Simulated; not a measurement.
# RbFeF3: which magnetic order is lowest

Aim: find out whether RbFeF3 carries moments, and which collinear order costs least.

Calculated with an electronic-structure code; PBEsol with U = 4.5 eV on Fe d; plane-wave spin-polarised DFT, collinear, PAW, self-consistent single point; PAW set soft_1.

Report form: the programs' logs are mostly left out.

**1. Set-up**

The structure is cubic, space group Pm-3m (No. 221). The conventional cell has a = 4.221 Å, b = 4.221 Å, c = 4.221 Å, α = 90.00°, β = 90.00°, γ = 90.00°. Rb has 12 F at 2.98 Å nearest. Fe has 6 F at 2.11 Å nearest. Nearest to F lie 2 Fe at 2.11 Å and 4 Rb at 2.98 Å. Farther neighbours and most contacts between anions are not listed.

Coordinates:

```cif
data_structure
_symmetry_space_group_name_H-M 'P 1'
_symmetry_Int_Tables_number 1
_cell_length_a 4.2207
_cell_length_b 4.2207
_cell_length_c 4.2207
_cell_angle_alpha 90.000
_cell_angle_beta 90.000
_cell_angle_gamma 90.000
_cell_volume 75.19
loop_
_atom_site_label
_atom_site_type_symbol
_atom_site_fract_x
_atom_site_fract_y
_atom_site_fract_z
_atom_site_occupancy
Rb1 Rb 0.00000 0.00000 0.00000 1
Fe2 Fe 0.50000 0.50000 0.50000 1
F3 F 0.00000 0.50000 0.50000 1
F4 F 0.50000 0.00000 0.50000 1
F5 F 0.50000 0.50000 0.00000 1
```

**2. Start 1: ferro +**

The first start has every moment pointing the same way.

File input.yaml:

```yaml
crystal:
  lattice:
    - [4.220695, 0.0, 0.0]
    - [0.0, 4.220695, 0.0]
    - [0.0, 0.0, 4.220695]
  atoms:
    - { symbol: Rb, position: [0.0, 0.0, 0.0] }
    - { symbol: Fe, position: [0.5, 0.5, 0.5], spin: 4.0 }
    - { symbol: F, position: [0.0, 0.5, 0.5] }
    - { symbol: F, position: [0.5, 0.0, 0.5] }
    - { symbol: F, position: [0.5, 0.5, 0.0] }
magnetization:
  spin_polarized: true
kpoints:
  mp_grid: { grid: [6, 6, 6] }
hamiltonian:
  xc: pbesol
  hubbard:
    sites: [{ species: Fe, l: d, u_eff: 4.5 }]
    projectors: ortho-atomic
  pseudopotentials: { kind: paw, paw: { folder: soft_1 }, xc_functional: pbe }
scf:
  occupations: { method: fermi_dirac, width: 0.05 }
checkpoint:
  write: ground.run
  compress: false
  write_wavefunctions: false
  write_every: 100000
```

Command:

```console
$ dft run input.yaml --threads 4 --pin off --max-ram 8192MiB --backend cpu --events-out ev --progress --plain --runs-dir out
```

Run time: 62 s. Hardware: 4 threads of Arm Neoverse V1, shared host; peak memory 1.1 GiB.

Site moment by atom:

```
atom  site moment (μB)
 Rb1              0.00
 Fe2              3.50
  F3              0.05
  F4              0.04
  F5              0.05
```

The run ends ferromagnetic, with moments up to 3.50 μB.

**3. Start 2: antiferro q=(1/2,1/2,1/2) +−**

Wavevectors q are in fractions of the reciprocal vectors of the first cell as typed.

Opposed moments come next; the k mesh has the same density, so that energies compare.

To compare like with like, the orbital state of the lowest run so far is carried over.

The cell is doubled to 10 atoms to hold this order.

File input.yaml:

```yaml
crystal:
  lattice:
    - [8.44139, 0.0, 0.0]
    - [4.220695, 4.220695, 0.0]
    - [4.220695, 0.0, 4.220695]
  atoms:
    - { symbol: Rb, position: [0.0, 0.0, 0.0] }
    - { symbol: Rb, position: [0.5, 0.0, 0.0] }
    - { symbol: Fe, position: [0.75, 0.5, 0.5], spin: 4.0 }
    - { symbol: Fe, position: [0.25, 0.5, 0.5], spin: -4.0 }
    - { symbol: F, position: [0.5, 0.5, 0.5] }
    - { symbol: F, position: [0.0, 0.5, 0.5] }
    - { symbol: F, position: [0.0, 0.0, 0.5] }
    - { symbol: F, position: [0.5, 0.0, 0.5] }
    - { symbol: F, position: [0.0, 0.5, 0.0] }
    - { symbol: F, position: [0.5, 0.5, 0.0] }
magnetization:
  spin_polarized: true
kpoints:
  mp_grid: { grid: [3, 6, 6] }
hamiltonian:
  xc: pbesol
  hubbard:
    occupation_matrices:
      a1_more:
        matrix:
          - [0.9963, 0.0, 0.0, 0.0, 0.0]
          - [0.0, 0.998, 0.0, 0.0, 0.0]
          - [0.0, 0.0, 0.998, 0.0, 0.0]
          - [0.0, 0.0, 0.0, 0.9963, 0.0]
          - [0.0, 0.0, 0.0, 0.0, 0.998]
      a1_less:
        matrix:
          - [0.0783, 0.002, 0.0, -0.0022, 0.0]
          - [0.002, 0.0277, 0.0, 0.0035, 0.0]
          - [0.0, 0.0, 0.5121, 0.0, -0.4834]
          - [-0.0022, 0.0035, 0.0, 0.0757, 0.0]
          - [0.0, 0.0, -0.4834, 0.0, 0.5121]
    sites:
      - { site: 2, l: d, u_eff: 4.5, starting_ns: [{ spin: up, occupation_matrix: a1_more }, { spin: down, occupation_matrix: a1_less }] }
      - { site: 3, l: d, u_eff: 4.5, starting_ns: [{ spin: up, occupation_matrix: a1_less }, { spin: down, occupation_matrix: a1_more }] }
    projectors: ortho-atomic
  pseudopotentials: { kind: paw, paw: { folder: soft_1 }, xc_functional: pbe }
scf:
  occupations: { method: fermi_dirac, width: 0.05 }
  lower_state_search: "off"
checkpoint:
  write: ground.run
  compress: false
  write_wavefunctions: false
  write_every: 100000
output:
  write_density: true
  write_potential: true
  elf: true
  volumetric_format: npy
```

Wall time 10 s (4 threads); peak memory 0.9 GiB; 38 s of CPU time.

Site moment by atom:

```
atom  site moment (μB)
 Rb1              0.00
 Rb2              0.00
 Fe3              3.48
 Fe4             -3.48
  F5              0.00
  F6              0.00
  F7              0.00
  F8              0.00
  F9              0.00
 F10              0.00
```

The run ends antiferromagnetic, with moments up to 3.48 μB, 6.25 meV an atom below the first run in free energy.

**4. Run 3 (antiferro q=(0,0,1/2) +−)**

A self-consistent run from these starting moments shows which magnetic state they lead to.

To compare like with like, the orbital state of the lowest run so far is carried over.

The cell is doubled to 10 atoms to hold this order.

This run holds the same structure in another cell (a 8.441 → 4.221 Å, b 5.969 → 4.221 Å, c 5.969 → 8.441 Å, α 60.0 → 90.0°, β 45.0 → 90.0°, γ 45.0 → 90.0°).

File input.yaml:

```yaml
crystal:
  lattice:
    - [4.220695, 0.0, 0.0]
    - [0.0, 4.220695, 0.0]
    - [0.0, 0.0, 8.44139]
  atoms:
    - { symbol: Rb, position: [0.0, 0.0, 0.0] }
    - { symbol: Rb, position: [0.0, 0.0, 0.5] }
    - { symbol: Fe, position: [0.5, 0.5, 0.25], spin: 4.0 }
    - { symbol: Fe, position: [0.5, 0.5, 0.75], spin: -4.0 }
    - { symbol: F, position: [0.0, 0.5, 0.25] }
    - { symbol: F, position: [0.0, 0.5, 0.75] }
    - { symbol: F, position: [0.5, 0.0, 0.25] }
    - { symbol: F, position: [0.5, 0.0, 0.75] }
    - { symbol: F, position: [0.5, 0.5, 0.0] }
    - { symbol: F, position: [0.5, 0.5, 0.5] }
magnetization:
  spin_polarized: true
kpoints:
  mp_grid: { grid: [6, 6, 3] }
hamiltonian:
  xc: pbesol
  hubbard:
    occupation_matrices:
      a1_more:
        matrix:
          - [0.9952, 0.0, 0.0, 0.0, 0.0]
          - [0.0, 0.998, 0.0, 0.0, 0.0]
          - [0.0, 0.0, 0.998, 0.0, 0.0]
          - [0.0, 0.0, 0.0, 0.9952, 0.0]
          - [0.0, 0.0, 0.0, 0.0, 0.998]
      a1_less:
        matrix:
          - [0.0856, 0.0023, 0.0, -0.0026, 0.0]
          - [0.0023, 0.0282, 0.0, 0.0041, 0.0]
          - [0.0, 0.0, 0.5122, 0.0, -0.4834]
          - [-0.0026, 0.0041, 0.0, 0.0825, 0.0]
          - [0.0, 0.0, -0.4834, 0.0, 0.5121]
    sites:
      - { site: 2, l: d, u_eff: 4.5, starting_ns: [{ spin: up, occupation_matrix: a1_more }, { spin: down, occupation_matrix: a1_less }] }
      - { site: 3, l: d, u_eff: 4.5, starting_ns: [{ spin: up, occupation_matrix: a1_less }, { spin: down, occupation_matrix: a1_more }] }
    projectors: ortho-atomic
  pseudopotentials: { kind: paw, paw: { folder: soft_1 }, xc_functional: pbe }
scf:
  occupations: { method: fermi_dirac, width: 0.05 }
  lower_state_search: "off"
checkpoint:
  write: ground.run
  compress: false
  write_wavefunctions: false
  write_every: 100000
```

The job ended after 8.9 s (4 threads; peak memory 0.87 GiB).

Site moment by atom:

| atom | site moment (μB) |
| --- | --- |
| Rb1 | 0.00 |
| Rb2 | 0.00 |
| Fe3 | 3.49 |
| Fe4 | -3.49 |
| F5 | 0.05 |
| F6 | -0.05 |
| F7 | 0.04 |
| F8 | -0.04 |
| F9 | 0.00 |
| F10 | 0.00 |

The run ends antiferromagnetic, with moments up to 3.49 μB, 2.24 meV an atom below the first run in free energy.

**5. Order 4, typed as antiferro q=(0,1/2,1/2) +−**

The density is converged from the given moments; the state reached depends on that start.

The shells start from the occupation matrices of the lowest run so far, in the hope that the orders share one orbital state.

This order needs a doubled cell of 10 atoms.

This run holds the same structure in another cell (b 4.221 → 8.441 Å, c 8.441 → 5.969 Å, α 90.0 → 45.0°).

input.yaml, the sections that differ from step 4:

```yaml
crystal:
  lattice:
    - [4.220695, 0.0, 0.0]
    - [0.0, 8.44139, 0.0]
    - [0.0, 4.220695, 4.220695]
  atoms:
    - { symbol: Rb, position: [0.0, 0.0, 0.0] }
    - { symbol: Rb, position: [0.0, 0.5, 0.0] }
    - { symbol: Fe, position: [0.5, 0.0, 0.5], spin: 4.0 }
    - { symbol: Fe, position: [0.5, 0.5, 0.5], spin: -4.0 }
    - { symbol: F, position: [0.0, 0.0, 0.5] }
    - { symbol: F, position: [0.0, 0.5, 0.5] }
    - { symbol: F, position: [0.5, 0.75, 0.5] }
    - { symbol: F, position: [0.5, 0.25, 0.5] }
    - { symbol: F, position: [0.5, 0.25, 0.0] }
    - { symbol: F, position: [0.5, 0.75, 0.0] }
kpoints:
  mp_grid: { grid: [6, 3, 6] }
# magnetization, hamiltonian, scf, checkpoint: as in step 4
```

Elapsed: 7.7 s, on 4 threads; peak memory 0.9 GiB; 30 s of CPU time.

The run ends antiferromagnetic, with moments up to 3.48 μB, 4.36 meV an atom below the first run in free energy.

**6. Start 5: ferro +**

The same order again, its shells started from the orbital state of the lowest run.

File input.yaml:

```yaml
crystal:
  lattice:
    - [4.220695, 0.0, 0.0]
    - [0.0, 4.220695, 0.0]
    - [0.0, 0.0, 4.220695]
  atoms:
    - { symbol: Rb, position: [0.0, 0.0, 0.0] }
    - { symbol: Fe, position: [0.5, 0.5, 0.5], spin: 4.0 }
    - { symbol: F, position: [0.0, 0.5, 0.5] }
    - { symbol: F, position: [0.5, 0.0, 0.5] }
    - { symbol: F, position: [0.5, 0.5, 0.0] }
magnetization:
  spin_polarized: true
kpoints:
  mp_grid: { grid: [6, 6, 6] }
hamiltonian:
  xc: pbesol
  hubbard:
    occupation_matrices:
      a1_more:
        matrix:
          - [0.9952, 0.0, 0.0, 0.0, 0.0]
          - [0.0, 0.998, 0.0, 0.0, 0.0]
          - [0.0, 0.0, 0.998, 0.0, 0.0]
          - [0.0, 0.0, 0.0, 0.9952, 0.0]
          - [0.0, 0.0, 0.0, 0.0, 0.998]
      a1_less:
        matrix:
          - [0.0856, 0.0023, 0.0, -0.0026, 0.0]
          - [0.0023, 0.0282, 0.0, 0.0041, 0.0]
          - [0.0, 0.0, 0.5122, 0.0, -0.4834]
          - [-0.0026, 0.0041, 0.0, 0.0825, 0.0]
          - [0.0, 0.0, -0.4834, 0.0, 0.5121]
    sites:
      - { site: 1, l: d, u_eff: 4.5, starting_ns: [{ spin: up, occupation_matrix: a1_more }, { spin: down, occupation_matrix: a1_less }] }
    projectors: ortho-atomic
  pseudopotentials: { kind: paw, paw: { folder: soft_1 }, xc_functional: pbe }
scf:
  occupations: { method: fermi_dirac, width: 0.05 }
  lower_state_search: "off"
checkpoint:
  write: ground.run
  compress: false
  write_wavefunctions: false
  write_every: 100000
```

Elapsed: 12 s, on 4 threads; peak memory 0.57 GiB; 44 s of CPU time.

The run ends ferromagnetic, with moments up to 3.50 μB.

It ends on the same state as the earlier run of this order.

**7. Ranking**

Lowest of the starts tried; no proof of the ground state. Ranking, by row:

| typed order | final state | order kept | energy over the lowest (meV an atom) | energy (meV a magnetic atom) | largest moment (μB) | net moment (μB a cell) | atoms |
| --- | --- | --- | --- | --- | --- | --- | --- |
| antiferro q=(1/2,1/2,1/2) +- | antiferromagnetic | yes | 0 | 0 | 3.476 | 0 | 10 |
| antiferro q=(0,1/2,1/2) +- | antiferromagnetic | yes | 1.898 | 9.488 | 3.483 | 0 | 10 |
| antiferro q=(0,0,1/2) +- | antiferromagnetic | yes | 4.014 | 20.07 | 3.491 | 0 | 10 |
| ferro + | ferromagnetic | yes | 6.254 | 31.27 | 3.499 | 4 | 5 |

**8. Do the couplings give these energies?**

Couplings from a run on the lowest state (constrained moments), the nearest shells, then any above a tenth of the largest J:

```csv
pair,distance (Å),mean J (meV),range within the shell (meV)
Fe–Fe,4.22,-2.61,0.017
Fe–Fe,5.97,-0.0327,0.0070
Fe–Fe,7.31,-8.8e-4,0
Fe–Fe,8.44,0.0138,0
Fe–Fe,9.44,1.6e-4,0
```

With E = −Σ J e·e over ordered pairs, summed pair by pair out to 10.34 Å, the orders cost (meV a magnetic atom):

```csv
typed order,self-consistent,from the couplings
"antiferro q=(1/2,1/2,1/2) +-",0.0,0.0
"antiferro q=(0,1/2,1/2) +-",9.5,9.9
"antiferro q=(0,0,1/2) +-",20.1,20.3
ferro +,31.3,31.3
```

**9. Summary of results**

```
lowest state found                : antiferromagnetic (typed antiferro q=(1/2,1/2,1/2) +−)
largest site moment in that state : 3.48 μB
net moment a cell in that state   : 0 μB
next state                        : antiferromagnetic, 9.49 meV a magnetic atom higher
```

What this shows: Of the runs that finished, the antiferromagnetic state from the start «antiferro q=(1/2,1/2,1/2) +−» lies lowest, with moments up to 3.48 μB, 9.5 meV a magnetic atom below the next, another antiferromagnetic state. The moments on Fe change by no more than 1 % between the orders, so they keep their size. The couplings rank the orders as the self-consistent runs do; the largest miss is 0.415 meV, on an order at 9.49 meV.

What this leaves open: Only 4 distinct end states were reached, which is no proof of the ground state: further patterns and wavevectors are not in the ranking. The cell is a computed entry of a database, at its computed volume; whether it is the phase that this substance takes at low temperature was not checked, so the results belong to this structure alone. The program's own search for lower states was off in the run that this rests on.

[Logs and program files are shortened in this print: banners, set-up blocks, solver, clock and traceback lines can be left out without a mark of their own.]

[Logs are printed without paths, hosts, clocks, repeated set-up lines and the standing remarks that a program may print on its own settings, such as how far it seeks lower states.]

[Hosts, paths, dates, database ids (printed as entryN), source tags and the programs' standing remarks are cut or masked in the printed files.]

[Where a cell is said to come from a database of computed structures, the database is the Materials Project.]
